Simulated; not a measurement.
**Charge state 0 of V_C (C site 1) in SiC (F-43m)**

One charge state (0) of a vacancy in SiC (F-43m), run in a cell of 64 host atoms with 1 C taken out.

Calculated with an electronic-structure code; plane-wave PAW DFT, PBE; relaxation and single points of a defect supercell.

### Step 1. Set-up

The cell holds 63 atoms: 32 Si and 31 C. Its edges and angles: a = 8.759 Å, b = 8.759 Å, c = 8.759 Å, α = 90.0°, β = 90.0°, γ = 90.0°. It derives from SiC (space group F-43m). Nearest the centre at fractional (0.375, 0.375, 0.375): Si11 at 1.90 Å, Si18 at 1.90 Å, Si33 at 1.90 Å, Si56 at 1.90 Å, C7 at 3.10 Å, C6 at 3.10 Å, C5 at 3.10 Å, C13 at 3.10 Å.

Structure file:

```xyz
63
Lattice="8.7595 0.0000 0.0000 0.0000 0.0000 -8.7595 0.0000 8.7595 0.0000" Properties=species:S:1:pos:R:3 pbc="T T T"
Si    0.0000    0.0000    0.0000
Si    0.0000    2.1899   -2.1899
Si    2.1899    2.1899    0.0000
Si    2.1899    0.0000   -2.1899
C     1.0949    3.2848   -1.0949
C     1.0949    1.0949   -3.2848
C     3.2848    1.0949   -1.0949
Si    0.0000    4.3797    0.0000
Si    0.0000    6.5696   -2.1899
Si    2.1899    6.5696    0.0000
Si    2.1899    4.3797   -2.1899
C     1.0949    7.6645   -1.0949
C     1.0949    5.4747   -3.2848
C     3.2848    5.4747   -1.0949
C     3.2848    7.6645   -3.2848
Si    0.0000    0.0000   -4.3797
Si    0.0000    2.1899   -6.5696
Si    2.1899    2.1899   -4.3797
Si    2.1899    0.0000   -6.5696
C     1.0949    3.2848   -5.4747
C     1.0949    1.0949   -7.6645
C     3.2848    1.0949   -5.4747
C     3.2848    3.2848   -7.6645
Si    0.0000    4.3797   -4.3797
Si    0.0000    6.5696   -6.5696
Si    2.1899    6.5696   -4.3797
Si    2.1899    4.3797   -6.5696
C     1.0949    7.6645   -5.4747
C     1.0949    5.4747   -7.6645
C     3.2848    5.4747   -5.4747
C     3.2848    7.6645   -7.6645
Si    4.3797    0.0000    0.0000
Si    4.3797    2.1899   -2.1899
Si    6.5696    2.1899    0.0000
Si    6.5696    0.0000   -2.1899
C     5.4747    3.2848   -1.0949
C     5.4747    1.0949   -3.2848
C     7.6645    1.0949   -1.0949
C     7.6645    3.2848   -3.2848
Si    4.3797    4.3797    0.0000
Si    4.3797    6.5696   -2.1899
Si    6.5696    6.5696    0.0000
Si    6.5696    4.3797   -2.1899
C     5.4747    7.6645   -1.0949
C     5.4747    5.4747   -3.2848
C     7.6645    5.4747   -1.0949
C     7.6645    7.6645   -3.2848
Si    4.3797    0.0000   -4.3797
Si    4.3797    2.1899   -6.5696
Si    6.5696    2.1899   -4.3797
Si    6.5696    0.0000   -6.5696
C     5.4747    3.2848   -5.4747
C     5.4747    1.0949   -7.6645
C     7.6645    1.0949   -5.4747
C     7.6645    3.2848   -7.6645
Si    4.3797    4.3797   -4.3797
Si    4.3797    6.5696   -6.5696
Si    6.5696    6.5696   -4.3797
Si    6.5696    4.3797   -6.5696
C     5.4747    7.6645   -5.4747
C     5.4747    5.4747   -7.6645
C     7.6645    5.4747   -5.4747
C     7.6645    7.6645   -7.6645
```

Known beforehand: the electronic dielectric constant, 7.00, and the static one, 10.39, from a response run on this crystal (DFPT, PBE) at that run's own cell.

The cell's shortest repeat is 8.8 Å.

The total moment is held at 2 μB.

### Step 2. Relaxing the atoms, PBE

Random displacements of about 0.05 Å break the site symmetry at the start, so that the relaxation can reach a distorted minimum if there is one. Forces are taken at the zone centre alone. The moment is locked at 2 μB to get this spin state; other moments, where tried, are runs of their own.

File q0_M2.relax_smeared/input.yaml:

```yaml
crystal:
  lattice:
    - [4.37973038, 0.0, 0.0]
    - [0.0, 0.0, -4.37973038]
    - [0.0, 4.37973038, 0.0]
  atoms:
    - { symbol: Si, position: [0.0, 0.0, 0.0] }
    - { symbol: Si, position: [0.0, 0.5, 0.5] }
    - { symbol: Si, position: [0.5, 0.0, 0.5] }
    - { symbol: Si, position: [0.5, 0.5, 0.0] }
    - { symbol: C, position: [0.25, 0.25, 0.75] }
    - { symbol: C, position: [0.25, 0.75, 0.25] }
    - { symbol: C, position: [0.75, 0.25, 0.25] }
    - { symbol: C, position: [0.75, 0.75, 0.75] }
  supercell: [2, 2, 2]
  defects: [{ vacancy: 7 }]
basis:
  ecutwfc: 420
  xc_grid: 2
hamiltonian:
  xc: pbe
kpoints:
  mp_grid: { grid: [1, 1, 1] }
magnetization:
  spin_polarized: true
  initial_magnetization: 2
  spin_locking: { lock_magnetization: hard }
scf:
  occupations: { method: fermi_dirac, width: 0.01 }
  max_iter: 60
output:
  forces: true
  charged_corrections: { epsilon: 7.0, static_epsilon: 10.39 }
relax:
  f_tol: 0.01
  max_steps: 80
  random_displacement: { amplitude: 0.05, seed: 2104 }
checkpoint:
  write: "../q0_M2.relax_smeared.run"
  compress: false
  write_wavefunctions: true
  write_every: 100000
```

Run with:

```sh
$ dft run input.yaml --threads 4 --pin off --max-ram 9420MiB --backend cpu --events-out ev --progress --plain --runs-dir out
```

Numbers of over 12 decimals in the logs are rounded to 6 here.

Log:

```text
[... repeated set-up lines and file paths are left out, and long positions are rounded to six places ...]
Engine: dft, aarch64-unknown-linux-gnu
Pseudopotentials: kind: paw
Pseudopotential: Si, paw, valence charge 4, recommended cutoff 420 eV (normal), Si.paw
Pseudopotential: C, paw, valence charge 4, recommended cutoff 420 eV (normal), C.paw
Functional definition: PBE
  parameter kappa = 0.804
  parameter beta = 0.066725
  exchange = pbe_x(kappa = kappa, mu = beta*pi^2/3)
  correlation = pbe_c(beta = beta)
Crystal: 63 atoms, lattice volume = 672.097 Å³
Basis set: ecut = 420 eV, 13205 PW (Γ), exchange–correlation on 120×120×120 points (8 copies of the dense FFT grid, shifted against one another)
Bands: 190, of which v1, the nominal top of the filled ones, is band 126 counted from 1 (125 counted from 0)
Symmetry: 1 space group operations
k-points: 1
Non-local potential: Si, projectors of the file, l = 0: 2, l = 1: 2, l = 2: 2
Non-local potential: C, projectors of the file, l = 0: 2, l = 1: 2, l = 2: 1
PAW form: soft (Blöchl's): semilocal exchange-correlation on the pseudo side does not see the compensation charge
PAW one-centre angular grid: Si, 110 points (default); XC on 64 Gauss nodes
PAW one-centre angular grid: C, 110 points (default); XC on 64 Gauss nodes
Initial density: superposition of atomic densities (chi_scale 0.1, normalization cell)
Starting moments: Σ|m| = 2 μB on 63 of 63 sites
Initial wavefunctions: pseudopotential atomic-orbital guess
Functional: x = pbe(κ = 0.804, μ = 0.219515), c = pbe(β = 0.066725)
SCF iter   1: F=—  HF=-28186.083858 eV  |F-HF|=—  |Δ(HF+E_count)|=         —  Δρ=7.55e-2 (↑7.33e-2 ↓7.55e-2)  dr2=1.96e2  dr2_m=2.20e-2  M=2.000 μB ∫|m|=2.001 μB  β_m=0.30  ethr=3.10e-3  ⟨swp⟩=6.0  Hψ=1734  notcnv=0  defer=29
preconditioner: auto → Resta (q_TF=auto, 2.317 Å⁻¹)  ε∞=4.2  [insulator: Δε(μ)=0.190 eV  Ē_g=12.638 eV  σ=0.010 eV  W_gap=1.00  n_scr=146 (ndim 8)  ℏωp=22.7 eV  f_vac=0.000  D(μ)=0.01/eV (n_scr^D=0)  ε∞_Penn≈4.2]
spin=Collinear: Resta preconditioning applied to the charge; magnetization (m = ρ↑ − ρ↓) channel mixes plain (no charge-response kernel on spin).
SCF iter   2: F=—  HF=-28144.633335 eV  |F-HF|=—  |Δ(HF+E_count)|=    4.15e1  Δρ=4.16e-2 (↑3.98e-2 ↓4.16e-2)  dr2=5.74e1  dr2_m=1.30e-2  M=2.000 μB ∫|m|=2.008 μB  β_m=0.47  ethr=3.10e-3  ⟨swp⟩=3.0  Hψ=711  notcnv=0  defer=115
SCF iter   3: F=—  HF=-28128.930107 eV  |F-HF|=—  |Δ(HF+E_count)|=    1.57e1  Δρ=1.26e-2 (↑1.26e-2 ↓1.14e-2)  dr2=3.90e0  dr2_m=4.28e-2  M=2.000 μB ∫|m|=2.103 μB  β_m=0.73  ethr=3.10e-3  ⟨swp⟩=4.0  Hψ=640  notcnv=0  defer=112
SCF iter   4: F=—  HF=-28128.771714 eV  |F-HF|=—  |Δ(HF+E_count)|=   1.58e-1  Δρ=5.66e-3 (↑5.66e-3 ↓4.71e-3)  dr2=1.30e0  dr2_m=1.70e-2  M=2.000 μB ∫|m|=2.101 μB  β_m=0.76  ethr=1.55e-3  ⟨swp⟩=3.0  Hψ=493  notcnv=0  defer=112
SCF iter   5: F=—  HF=-28128.707972 eV  |F-HF|=—  |Δ(HF+E_count)|=   6.37e-2  Δρ=3.30e-3 (↑3.30e-3 ↓1.02e-3)  dr2=4.36e-1  dr2_m=1.36e-2  M=2.000 μB ∫|m|=2.145 μB  β_m=0.79  ethr=5.16e-4  ⟨swp⟩=2.0  Hψ=284  notcnv=0  defer=112
SCF iter   6: F=—  HF=-28128.674199 eV  |F-HF|=—  |Δ(HF+E_count)|=   3.38e-2  Δρ=2.09e-3 (↑2.09e-3 ↓4.45e-4)  dr2=1.33e-1  dr2_m=5.77e-3  M=2.000 μB ∫|m|=2.170 μB  β_m=0.89  ethr=1.73e-4  ⟨swp⟩=3.0  Hψ=361  notcnv=0  defer=112
SCF iter   7: F=—  HF=-28128.666626 eV  |F-HF|=—  |Δ(HF+E_count)|=   7.57e-3  Δρ=1.01e-3 (↑1.01e-3 ↓2.38e-4)  dr2=2.69e-2  dr2_m=1.53e-3  M=2.000 μB ∫|m|=2.192 μB  β_m=0.95  ethr=5.26e-5  ⟨swp⟩=3.0  Hψ=412  notcnv=0  defer=112
SCF iter   8: F=—  HF=-28128.666025 eV  |F-HF|=—  |Δ(HF+E_count)|=   6.01e-4  Δρ=1.46e-4 (↑1.46e-4 ↓1.03e-4)  dr2=5.83e-4  dr2_m=2.30e-5  M=2.000 μB ∫|m|=2.213 μB  β_m=0.93  ethr=1.07e-5  ⟨swp⟩=3.0  Hψ=582  notcnv=0  defer=112
SCF iter   9: F=—  HF=-28128.665933 eV  |F-HF|=—  |Δ(HF+E_count)|=   9.15e-5  Δρ=6.49e-5 (↑6.49e-5 ↓4.76e-5)  dr2=1.54e-4  dr2_m=4.80e-6  M=2.000 μB ∫|m|=2.213 μB  β_m=0.84  ethr=2.31e-7  ⟨swp⟩=2.0  Hψ=593  notcnv=0  defer=112
SCF iter  10: F=—  HF=-28128.665928 eV  |F-HF|=—  |Δ(HF+E_count)|=   5.82e-6  Δρ=2.56e-5 (↑2.56e-5 ↓9.67e-6)  dr2=1.46e-5  dr2_m=1.09e-6  M=2.000 μB ∫|m|=2.214 μB  β_m=0.87  ethr=6.10e-8  ⟨swp⟩=2.0  Hψ=463  notcnv=0  defer=112
SCF iter  11: F=—  HF=-28128.665929 eV  |F-HF|=—  |Δ(HF+E_count)|=   1.47e-6  Δρ=4.09e-6 (↑4.09e-6 ↓2.73e-6)  dr2=2.42e-7  dr2_m=3.59e-8  M=2.000 μB ∫|m|=2.214 μB  β_m=0.88  ethr=9.92e-10  ⟨swp⟩=4.0  Hψ=1090  notcnv=0
SCF iter  12: F=-28128.665929 eV  HF=-28128.665929 eV  |F-HF|=9.87e-9  |Δ(HF+E_count)|=   9.96e-8  Δρ=1.67e-6 (↑1.67e-6 ↓1.19e-6)  dr2=4.15e-8  dr2_m=5.77e-9  M=2.000 μB ∫|m|=2.214 μB  ethr=9.59e-11  ⟨swp⟩=3.0  Hψ=824  notcnv=0
SCF 1 converged in 12 iterations: F = -28128.665929 eV  dr2 = 4.15e-8
  greatest PAW one-centre occupation: 0.656 electrons in one spin orbital (limit 2), on the C atom at site 21 (counted from 0), in its partial waves of l = 0
relax step   1: F+E_penalty+E_count = -28128.66592907 eV  Δ(F+E_penalty+E_count) = +0.000e0 eV  max|allowed force component| = 2.567e0 eV/Å  Δτ_max = 0.0000 Å  (12 SCF iters, dr2 threshold 2.50e-6 eV, accepted)
[... the SCF cycles and remarks between the steps are left out from here to the last step ...]
relax step   2: F+E_penalty+E_count = -28130.68213598 eV  Δ(F+E_penalty+E_count) = -2.016e0 eV  max|allowed force component| = 1.316e0 eV/Å  Δτ_max = 0.1546 Å  (6 SCF iters, dr2 threshold 1.00e-4 eV, accepted)
relax step   3: F+E_penalty+E_count = -28131.25616765 eV  Δ(F+E_penalty+E_count) = -5.740e-1 eV  max|allowed force component| = 9.565e-2 eV/Å  Δτ_max = 0.0611 Å  (6 SCF iters, dr2 threshold 1.00e-4 eV, accepted)
relax step   4: F+E_penalty+E_count = -28131.26039635 eV  Δ(F+E_penalty+E_count) = -4.229e-3 eV  max|allowed force component| = 1.926e-2 eV/Å  Δτ_max = 0.0085 Å  (6 SCF iters, dr2 threshold 5.72e-7 eV, accepted)
SCF iter   1: F=—  HF=-28131.260771 eV  |F-HF|=—  |Δ(HF+E_count)|=         —  Δρ=7.92e-5 (↑7.67e-5 ↓7.92e-5)  dr2=1.66e-4  dr2_m=3.37e-7  M=2.000 μB ∫|m|=2.227 μB  β_m=0.30  ethr=1.35e-6  ⟨swp⟩=5.0  Hψ=882  notcnv=0  defer=112
SCF iter   2: F=—  HF=-28131.260749 eV  |F-HF|=—  |Δ(HF+E_count)|=   2.17e-5  Δρ=5.57e-5 (↑5.39e-5 ↓5.57e-5)  dr2=7.72e-5  dr2_m=1.96e-7  M=2.000 μB ∫|m|=2.227 μB  β_m=0.63  ethr=6.57e-8  ⟨swp⟩=1.0  Hψ=438  notcnv=0  defer=112
SCF iter   3: F=—  HF=-28131.260624 eV  |F-HF|=—  |Δ(HF+E_count)|=   1.25e-4  Δρ=7.71e-6 (↑7.60e-6 ↓7.71e-6)  dr2=1.20e-6  dr2_m=1.11e-8  M=2.000 μB ∫|m|=2.227 μB  β_m=0.70  ethr=3.06e-8  ⟨swp⟩=2.0  Hψ=500  notcnv=0  defer=112
SCF iter   4: F=—  HF=-28131.260624 eV  |F-HF|=—  |Δ(HF+E_count)|=   1.12e-7  Δρ=2.35e-6 (↑2.35e-6 ↓2.30e-6)  dr2=1.29e-7  dr2_m=1.62e-9  M=2.000 μB ∫|m|=2.227 μB  β_m=0.80  ethr=4.76e-10  ⟨swp⟩=2.0  Hψ=507  notcnv=0  defer=112
SCF iter   5: F=-28131.260624 eV  HF=-28131.260624 eV  |F-HF|=1.75e-9  |Δ(HF+E_count)|=   2.21e-8  Δρ=5.05e-7 (↑5.05e-7 ↓4.94e-7)  dr2=7.67e-9  dr2_m=1.05e-10  M=2.000 μB ∫|m|=2.227 μB  ethr=3.97e-11  ⟨swp⟩=3.0  Hψ=892  notcnv=0
SCF 5 converged in 5 iterations: F = -28131.260624 eV  dr2 = 7.67e-9
relax step   5: F+E_penalty+E_count = -28131.26062406 eV  Δ(F+E_penalty+E_count) = -2.277e-4 eV  max|allowed force component| = 1.785e-3 eV/Å  Δτ_max = 0.0041 Å  (5 SCF iters, accepted)
NSCF: frozen V_eff on 1 k-points
the band table was solved once a step of the walk had ended and its energy, with any forces and stress, was formed, with the checks that follow a solve (2074 applications of the Hamiltonian). They found nothing against the state; [...]
SCF converged after 5 iterations
Magnetization: 2.0000 μB (127.0000 up, 125.0000 down)
Absolute magnetization: 2.2401 μB (∫|ρ↑−ρ↓|, with the PAW one-centre terms)
Spin contamination: 0.0043 ħ² per cell (⟨S²⟩ above its minimum at these occupations)
Per-site moments (μB) at R_I (Å): [(0.00615485, 0.777067), (0.00635585, 0.775387), (0.00635524, 0.775398), [... 60 left out ...]
Free energy (F): -28131.260624 eV
Harris-Foulkes:  -28131.260624 eV  (|F-HF|=1.75e-9)
Internal energy: -28131.260623 eV  (E = F + TS)
E sigma→0 (E₀):  -28131.260624 eV
Entropy (-TS):   -0.000001 eV (-0.000 meV/atom)
Fermi energy:    10.588556 (↑ 10.589773, ↓ 9.866968) eV
--- Per-component energies (eV) ---
  E_band       = 845.805111
  E_kinetic    = 4229.734256
  E_local      = -3492.326991  (includes V_loc(G=0)·N_el)
  E_nonlocal   = 1621.557245
  E_hartree    = 1098.650770
  E_xc         = -3315.342059
  E_vxc        = -3424.022009  (∫ρ·V_xc dr)
  E_paw        = -19485.609753  (= ΣΔE_a)
  E_vpaw       = -286.439697  (= ΣTr[D̂ρ^β])
  E_aug_tail   = 0.000366  (compensation charges beyond the density's cutoff)
  E_ewald      = -8787.924457
  E_smearing   = -0.000001  (= −TS)
  E_closure    = -0.000000  (closes the sum)
  Σ components = -28131.260624   (vs F -28131.260624, Δ=0.00e0)
--- Forces (eV/Å), atoms counted from 1 ---
  atom   1  Si     0.00082947    -0.00039140    -0.00032993
  atom   2  Si     0.00055560    -0.00008790     0.00010684
  [... 2 atoms left out ...]
  atom   5  C      0.00048561     0.00060244     0.00086683
  atom   6  C      0.00014121    -0.00064697    -0.00017506
  [... 4 atoms left out ...]
  atom  11  Si     0.00050012    -0.00128659    -0.00148324
  [... 1 atom left out ...]
  atom  13  C     -0.00011747     0.00080481     0.00032537
  atom  14  C      0.00022183    -0.00021999     0.00022599
  [... 3 atoms left out ...]
  atom  18  Si     0.00046962     0.00095485     0.00167385
  [... 3 atoms left out ...]
  atom  22  C     -0.00031230    -0.00015068    -0.00012987
  [... 7 atoms left out ...]
  atom  30  C      0.00006469     0.00006042     0.00005581
  [... 2 atoms left out ...]
  atom  33  Si    -0.00086536    -0.00052882     0.00003443
  [... 22 atoms left out ...]
  atom  56  Si    -0.00114182     0.00000820    -0.00011978
  [... 7 atoms left out ...]
  max |Σ_I F_I| component: 3.42e-5 eV/Å
--- Band table (eV) ---
  k-point 0 ↑: bands = ["-6.1039", "-4.5871", "-4.5870", "-4.5725", [... 182 left out ...] "17.7140", "17.7141", "17.9428", "17.9429"]
  k-point 0 ↓: bands = ["-6.0583", "-4.5404", "-4.5402", "-4.5401", [... 182 left out ...] "17.8342", "17.8343", "18.0261", "18.0262"]
--- Relaxed structure (5 steps of the walk, 5 accepted, 0 SCFs on fresh bases) ---
  F+E_penalty+E_count = -28131.26062406 eV   max|allowed force component| = 1.785e-3 eV/Å
  atoms:
    - { symbol: Si, position: [-0.000277, -0.000607, -0.000633] }
    - { symbol: Si, position: [-0.001629, 0.250794, 0.250763] }
    [... 2 atoms left out ...]
    - { symbol: C, position: [0.126039, 0.125710, 0.373841] }
    - { symbol: C, position: [0.126045, 0.373874, 0.125684] }
    [... 4 atoms left out ...]
    - { symbol: Si, position: [0.242449, 0.242100, 0.508320] }
    [... 1 atom left out ...]
    - { symbol: C, position: [0.126047, 0.376582, 0.624714] }
    - { symbol: C, position: [0.376919, 0.125704, 0.624727] }
    [... 3 atoms left out ...]
    - { symbol: Si, position: [0.242447, 0.508358, 0.242077] }
    [... 3 atoms left out ...]
    - { symbol: C, position: [0.376923, 0.624753, 0.125676] }
    [... 7 atoms left out ...]
    - { symbol: C, position: [0.374213, 0.624743, 0.624714] }
    [... 2 atoms left out ...]
    - { symbol: Si, position: [0.508669, 0.242130, 0.242108] }
    [... 22 atoms left out ...]
    - { symbol: Si, position: [0.508677, 0.508328, 0.508295] }
    [... 7 atoms left out ...]
```

Run time: 23 s. Hardware: 4 threads of Arm Neoverse V2, shared host; peak memory 1 GiB; 89 s of CPU time.

Relaxation path:

| step | energy less that of the first step (eV) | largest force component (eV/Å) |
| --- | --- | --- |
| 1 | 0.0000 | 2.5673 |
| 2 | -2.0162 | 1.3159 |
| 3 | -2.5902 | 0.0956 |
| 4 | -2.5945 | 0.0193 |
| 5 | -2.5947 | 0.0018 |

The atoms that moved most (Å, from the sites as typed, ahead of the random displacement, the mean shift of all atoms taken out):

| atom | dx | dy | dz | length |
| --- | --- | --- | --- | --- |
| Si18 | -0.071 | -0.071 | -0.071 | 0.123 |
| Si11 | -0.071 | 0.071 | 0.071 | 0.123 |
| Si56 | 0.071 | 0.071 | -0.071 | 0.123 |
| Si33 | 0.071 | -0.071 | 0.071 | 0.123 |
| Si2 | -0.019 | 0.005 | -0.005 | 0.020 |
| Si49 | -0.005 | 0.005 | -0.019 | 0.020 |
| Si24 | -0.019 | -0.005 | 0.005 | 0.020 |
| Si27 | 0.005 | -0.005 | -0.019 | 0.020 |

The largest force component ends at 0.0018 eV/Å, within the tolerance of 0.01 eV/Å. The energy fell by 2.59 eV, counted from the randomly displaced start.

The atoms nearest to the centre after the run:

| atom | distance (Å) |
| --- | --- |
| Si11 | 2.017 |
| Si18 | 2.017 |
| Si33 | 2.020 |
| Si56 | 2.024 |
| C5 | 3.086 |
| C6 | 3.086 |
| C7 | 3.088 |
| C13 | 3.089 |
| C20 | 3.089 |
| C14 | 3.091 |
| C22 | 3.091 |
| C36 | 3.093 |
| C37 | 3.093 |
| C30 | 3.094 |
| C45 | 3.096 |
| C52 | 3.096 |

(Part 1 of 2 ends here.)

[Logs are printed without paths, hosts, clocks, repeated set-up lines and the standing remarks that a program may print on its own settings, such as how far it seeks lower states.]

[Hosts, paths, dates, database ids (printed as entryN), source tags and the programs' standing remarks are cut or masked in the printed files.]

[A defect's name tells the site on which it was built; relaxed atoms can leave that site.]

[For some hosts the program warned that the k-mesh of the response run may be too coarse for force constants and the static dielectric constant; such warnings are not shown here.]
